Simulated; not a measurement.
# NiI2 (R-3m): Hubbard U and Hund's J by constrained RPA, part 2 of 2

Aim: U, U′ and J for the Ni eg shell of NiI2 (R-3m).

Non-magnetic LDA, then constrained RPA, plane waves, PAW.

So far: The starting structure; LDA bands and orbital weights.

The database entry behind the starting cell differs from later determinations by our own check (an axis about 0.9 % short against later determinations), so it need not match the best structure at ambient conditions.

### 3. Constrained RPA: Ni eg, bands v1 to c1, 6×6×6 mesh, medium accuracy

Constrained RPA screens the interaction with every transition except those inside the target bands, which a later many-body model would treat itself.

This step: constrained RPA on LDA, plane waves, PAW.

Contents of input.yaml:

```yaml
crystal:
  lattice:
    - [-2.86121186, -2.86121186, -5.61327146]
    - [-2.86121186, -5.61327146, -2.86121186]
    - [-5.61327146, -2.86121186, -2.86121186]
  atoms:
    - { symbol: Ni, position: [0.0, 0.0, 0.0] }
    - { symbol: I, position: [0.25, 0.25, 0.25] }
    - { symbol: I, position: [0.75, 0.75, 0.75] }
kpoints:
  mp_grid: { grid: [12, 12, 12] }
hamiltonian:
  xc: lda
scf:
  occupations: { method: gaussian, width: 0.08 }
  n_extra_bands: 19
  max_iter: 150
  lower_state_search: "off"
output:
  crpa:
    kmesh: [6, 6, 6]
    target_bands: [v1, c1]
    projections: [{ species: Ni, l: d, shell: 3, orbitals: [dz2, dx2-y2] }]
  local_orbitals:
    kmesh: [6, 6, 6]
    orbitals: [{ species: Ni, l: d, shell: 3, orbitals: [dz2, dx2-y2] }]
    window: { bands: [v1, c1] }
    seedname: lo
```

Run with:

```console
dft run input.yaml --threads 8 --pin off --max-ram 14745MiB --backend cpu --events-out ev --progress --plain --runs-dir out
```

Numbers of over 12 decimals in the logs are rounded to 6 here.

The program printed:

```text
[...]
Crystal: 3 atoms, lattice volume = 85.855 Å³
Basis set: ecut = 420 eV, 1713 PW (Γ)
Bands: 45, of which v1, the nominal top of the filled ones, is band 26 counted from 1 (25 counted from 0)
Symmetry: 12 space group operations
[...]
k-points: 189 of 1728
[...]
SCF iter   1: F=—  HF=-20484.893918 eV  |F-HF|=—  |Δ(HF+E_count)|=         —  Δρ=6.31e-3  dr2=1.62e-2  ethr=1.77e-3  ⟨swp⟩=6.6  Hψ=41262  notcnv=0  defer=1870
[...]
SCF iter   9: F=-20484.888602 eV  HF=-20484.888602 eV  |F-HF|=7.30e-9  |Δ(HF+E_count)|=   8.37e-8  Δρ=4.63e-6  dr2=1.02e-8  ethr=1.92e-10  ⟨swp⟩=10.8  Hψ=48668  notcnv=0
SCF 1 converged in 9 iterations: F = -20484.888602 eV  dr2 = 1.02e-8
[...]
NSCF: frozen V_eff on 35 k-points
[...]
cRPA screening: q 1/216
cRPA screening: q 2/216
cRPA screening: q 8/216 (q-point 3)
cRPA screening: q 14/216 (q-point 4)
cRPA screening: q 17/216 (q-point 8)
cRPA screening: q 23/216 (q-point 9)
cRPA screening: q 35/216 (q-point 10)
cRPA screening: q 47/216 (q-point 11)
cRPA screening: q 59/216 (q-point 12)
cRPA screening: q 65/216 (q-point 15)
cRPA screening: q 71/216 (q-point 16)
cRPA screening: q 83/216 (q-point 17)
cRPA screening: q 89/216 (q-point 22)
cRPA screening: q 92/216 (q-point 44)
cRPA screening: q 94/216 (q-point 45)
cRPA screening: q 100/216 (q-point 46)
cRPA screening: q 106/216 (q-point 47)
cRPA screening: q 112/216 (q-point 48)
cRPA screening: q 118/216 (q-point 51)
cRPA screening: q 124/216 (q-point 52)
cRPA screening: q 136/216 (q-point 53)
cRPA screening: q 148/216 (q-point 54)
cRPA screening: q 160/216 (q-point 58)
cRPA screening: q 166/216 (q-point 59)
cRPA screening: q 178/216 (q-point 60)
cRPA screening: q 184/216 (q-point 65)
cRPA screening: q 190/216 (q-point 87)
cRPA screening: q 192/216 (q-point 88)
cRPA screening: q 198/216 (q-point 89)
cRPA screening: q 204/216 (q-point 94)
cRPA screening: q 210/216 (q-point 95)
cRPA screening: q 216/216 (q-point 130)
SCF converged after 9 iterations
Free energy (F): -20484.888602 eV
[...]
Internal energy: -20484.873169 eV  (E = F + TS)
E sigma→0 (E₀):  -20484.880885 eV
Entropy (-TS):   -0.015433 eV (-5.144 meV/atom)
Fermi energy:    8.306644 eV
[...]
--- Band table (eV; the first three rows and the last of 189) ---
  k-point 0: bands = [... 22 lower, 7.3488, 7.5319, 7.5319, 8.6657, 8.6657, 11.5303, 12.6109, 14.6507, ... 15 higher]
  k-point 1: bands = [... 22 lower, 7.2544, 7.4565, 7.5808, 8.4857, 8.6047, 11.9122, 12.9963, 14.2702, ... 15 higher]
  k-point 2: bands = [... 22 lower, 7.0988, 7.4466, 7.6118, 8.2876, 8.4774, 12.4964, 13.3256, 14.4112, ... 15 higher]
  k-point 188: bands = [... 22 lower, 7.2506, 7.3228, 7.3228, 8.8168, 8.8168, 12.9228, 13.0713, 14.9818, ... 15 higher]
--- cRPA (band scheme, projected local orbitals): target bands 26..27 (1-based), 2 Wannier function(s), 6×6×6 mesh, 54 bands' worth read of 59 solved, ecut_chi 136.0 eV, v(q+G=0) probe_charge, pair densities all_electron ---
  χ-basis size per q: N_G = 300..331
  window electrons = 2.0000, filled by tetrahedron_uncorrected; constrained ε̄⁻¹(q = 0, 0) head = 0.103725; min gauge Gram eig = 0.3528
  Kanamori averages over each shell's own Wannier functions (sites counted from 0, functions from 1):
    Site 0, 3D, 2 of 5 d orbitals (Wannier functions 1, 2; wannier90's mr 1, 4):
      screened: U = 1.3118 eV, U' = 0.7756 eV, J = 0.2681 eV
      screened, to within: U = 3.0e-3 eV, U' = 3.0e-3 eV, J = 4.0e-4 eV
      bare: V = 11.5335 eV, V' = 10.6050 eV, J = 0.4642 eV
  Hermiticity witness max|P − P†| over intra, direct and exchange elements: 1.07e-14 eV (screened), 5.54e-23 eV (bare)
  Reality witness max|Im| over intra, direct and exchange elements: 9.55e-22 eV (screened), 2.08e-20 eV (bare)
```

Elapsed: 10 min, on 8 threads of Arm Neoverse V1, shared host; peak memory 1.2 GiB.

Numbers from this step:

```
U                                                 : 1.312 eV
U prime (inter-orbital)                           : 0.7756 eV
J                                                 : 0.2681 eV
bare V                                            : 11.53 eV
bare J                                            : 0.4642 eV
stated bound on U                                 : 0.002918 eV
U over bare V                                     : 0.1137
electrons in the window                           : 2.000
head of the constrained inverse dielectric matrix : 0.1037
least eigenvalue of the projection's overlap      : 0.3528
target functions                                  : 2
bands in the sums                                 : 54
r.m.s. miss of the model bands                    : 0.01414 eV
width of the target bands                         : 1.100 eV
weight of the projected orbitals in the window    : 0.5313
```

On the Ni eg shell, screening brings the on-site interaction from 11.5 eV down to U = 1.31 eV.

Kanamori averages over each shell's functions. Crpa shells, by row:

| site | element | shell | orbitals | U (eV) | U' (eV) | J (eV) | bare V (eV) | bare V' (eV) | bare J (eV) | bound on U (eV) |
| --- | --- | --- | --- | --- | --- | --- | --- | --- | --- | --- |
| 1 | Ni | 3D | 2 | 1.312 | 0.7756 | 0.2681 | 11.53 | 10.61 | 0.4642 | 0.002918 |

Density-density elements U_iijj, eV. U matrix, by row:

| orbital | Ni1 dz2 | Ni1 dx2-y2 |
| --- | --- | --- |
| Ni1 dz2 | 1.312 | 0.776 |
| Ni1 dx2-y2 | 0.776 | 1.312 |

Exchange elements U_ijji, eV. J matrix, by row:

| orbital | Ni1 dz2 | Ni1 dx2-y2 |
| --- | --- | --- |
| Ni1 dz2 | - | 0.268 |
| Ni1 dx2-y2 | 0.268 | - |

Projected local orbitals of the target window. Electronic bands along the path, in eV, zero at the Fermi level; # counts the bands kept:

| point | #1 | #2 |
| --- | --- | --- |
| Γ | 0.36 | 0.36 |
| halfway | 0.44 | 0.44 |
| T | 0.51 | 0.51 |
| halfway | -0.27 | 0.02 |
| H2 | -0.29 | -0.14 |
| jump to H0 | -0.29 | -0.14 |
| halfway | -0.35 | -0.16 |
| L | -0.20 | 0.01 |
| halfway | -0.13 | 0.06 |
| Γ | 0.36 | 0.36 |
| halfway | -0.43 | 0.37 |
| S0 | -0.30 | -0.15 |
| jump to S2 | -0.30 | -0.15 |
| halfway | -0.08 | 0.20 |
| F | 0.34 | 0.42 |
| halfway | 0.10 | 0.22 |
| Γ | 0.36 | 0.36 |

The same for Kohn-Sham, solved directly:

| point | #1 | #2 |
| --- | --- | --- |
| Γ | 0.36 | 0.36 |
| T | 0.51 | 0.51 |
| H2 | -0.29 | -0.14 |
| H0 | -0.29 | -0.14 |
| L | -0.20 | 0.01 |
| Γ | 0.36 | 0.36 |
| S0 | -0.30 | -0.15 |
| S2 | -0.30 | -0.15 |
| F | 0.34 | 0.42 |
| Γ | 0.36 | 0.36 |

The first set of electronic bands as a text plot (rows in eV; labels by their first letter):

```
    0.5 |   ***
    0.4 |  *   *                                       *
    0.4 | *   *                              *        * **
    0.3 |*      *                     ***   * *      * **       *
    0.3 |                            ** *             *  **     *
    0.3 |                                  *               *   *
    0.2 |                           *    *          *      *****
    0.2 |      * *                   *   **    **    *
    0.1 |                          *                        * *
    0.1 |                         *                          *
    0.0 |         *          *****  *     *      * *
    0.0 |
   -0.1 |          *        *      *                *
   -0.1 |       *      **      ****
   -0.2 |           ***  **** *
   -0.2 |           **       *             *      **
   -0.3 |        ***  *    *
   -0.3 |              *
   -0.4 |               *
   -0.4 |                **
   -0.4 |                                   *
   -0.5 |                                        *
   -0.5 |
   -0.6 |                                    ****
         Γ   T        H|H    L         Γ         S|S   F        Γ
```

Onsite levels, by row:

| orbital | level less Fermi level (eV) |
| --- | --- |
| Ni1 dz2 | -0.0114 |
| Ni1 dx2-y2 | -0.0114 |

Largest distinct elements between sites. Hoppings, by row:

| from | to | cell | distance (Å) | t (eV) |
| --- | --- | --- | --- | --- |
| Ni1 dx2-y2 | Ni1 dx2-y2 | 0 2 -2 | 7.784 | 0.089 |
| Ni1 dx2-y2 | Ni1 dx2-y2 | -1 1 1 | 7.939 | 0.0765 |
| Ni1 dz2 | Ni1 dz2 | 2 0 -2 | 7.784 | 0.063 |
| Ni1 dz2 | Ni1 dz2 | -1 1 -1 | 7.939 | 0.0522 |
| Ni1 dz2 | Ni1 dx2-y2 | -2 2 0 | 7.784 | 0.045 |
| Ni1 dz2 | Ni1 dx2-y2 | 1 -1 1 | 7.939 | -0.0421 |
| Ni1 dz2 | Ni1 dz2 | 0 1 -1 | 3.892 | 0.0415 |
| Ni1 dx2-y2 | Ni1 dx2-y2 | -1 0 1 | 3.892 | 0.0374 |
| Ni1 dz2 | Ni1 dz2 | 2 -1 0 | 8.842 | -0.0361 |
| Ni1 dx2-y2 | Ni1 dx2-y2 | 1 0 -2 | 8.842 | -0.0303 |
| Ni1 dz2 | Ni1 dz2 | -1 1 0 | 3.892 | 0.0291 |
| Ni1 dx2-y2 | Ni1 dx2-y2 | 0 -1 1 | 3.892 | 0.0249 |

### 4. Summary of results

```
Ni eg  : U 1.31 eV, U′ 0.78 eV, J 0.27 eV, bare V 11.5 eV
method : constrained RPA on non-magnetic LDA, 6×6×6 mesh, static; search for lower states off
```

What this shows: For Ni eg, screening cuts the on-site interaction from 11.53 eV to 1.31 eV. U − 2J differs from U′ by +0.00 eV, so the Kanamori relation holds well. U is 1.2 times the width of the target bands. The parent state is non-magnetic and the interaction static (zero frequency); U depends on the window and the orbitals, so it belongs to this model alone. The bands cross the Fermi level under this constraint, which need not be the crystal's state: magnetic order, correlation or a lattice distortion may open a gap.

[Paths, hosts, dates, memory and timing lines, banners, echoed tables and standing remarks are left out of the program output.]

[Logs are printed without paths, hosts, clocks, repeated set-up lines and the standing remarks that a program may print on its own settings, such as how far it seeks lower states.]

[Runs of the session that timed out or met a known fault of the program may be left out.]

[Hosts, paths, dates, database ids (printed as entryN), source tags and the programs' standing remarks are cut or masked in the printed files.]
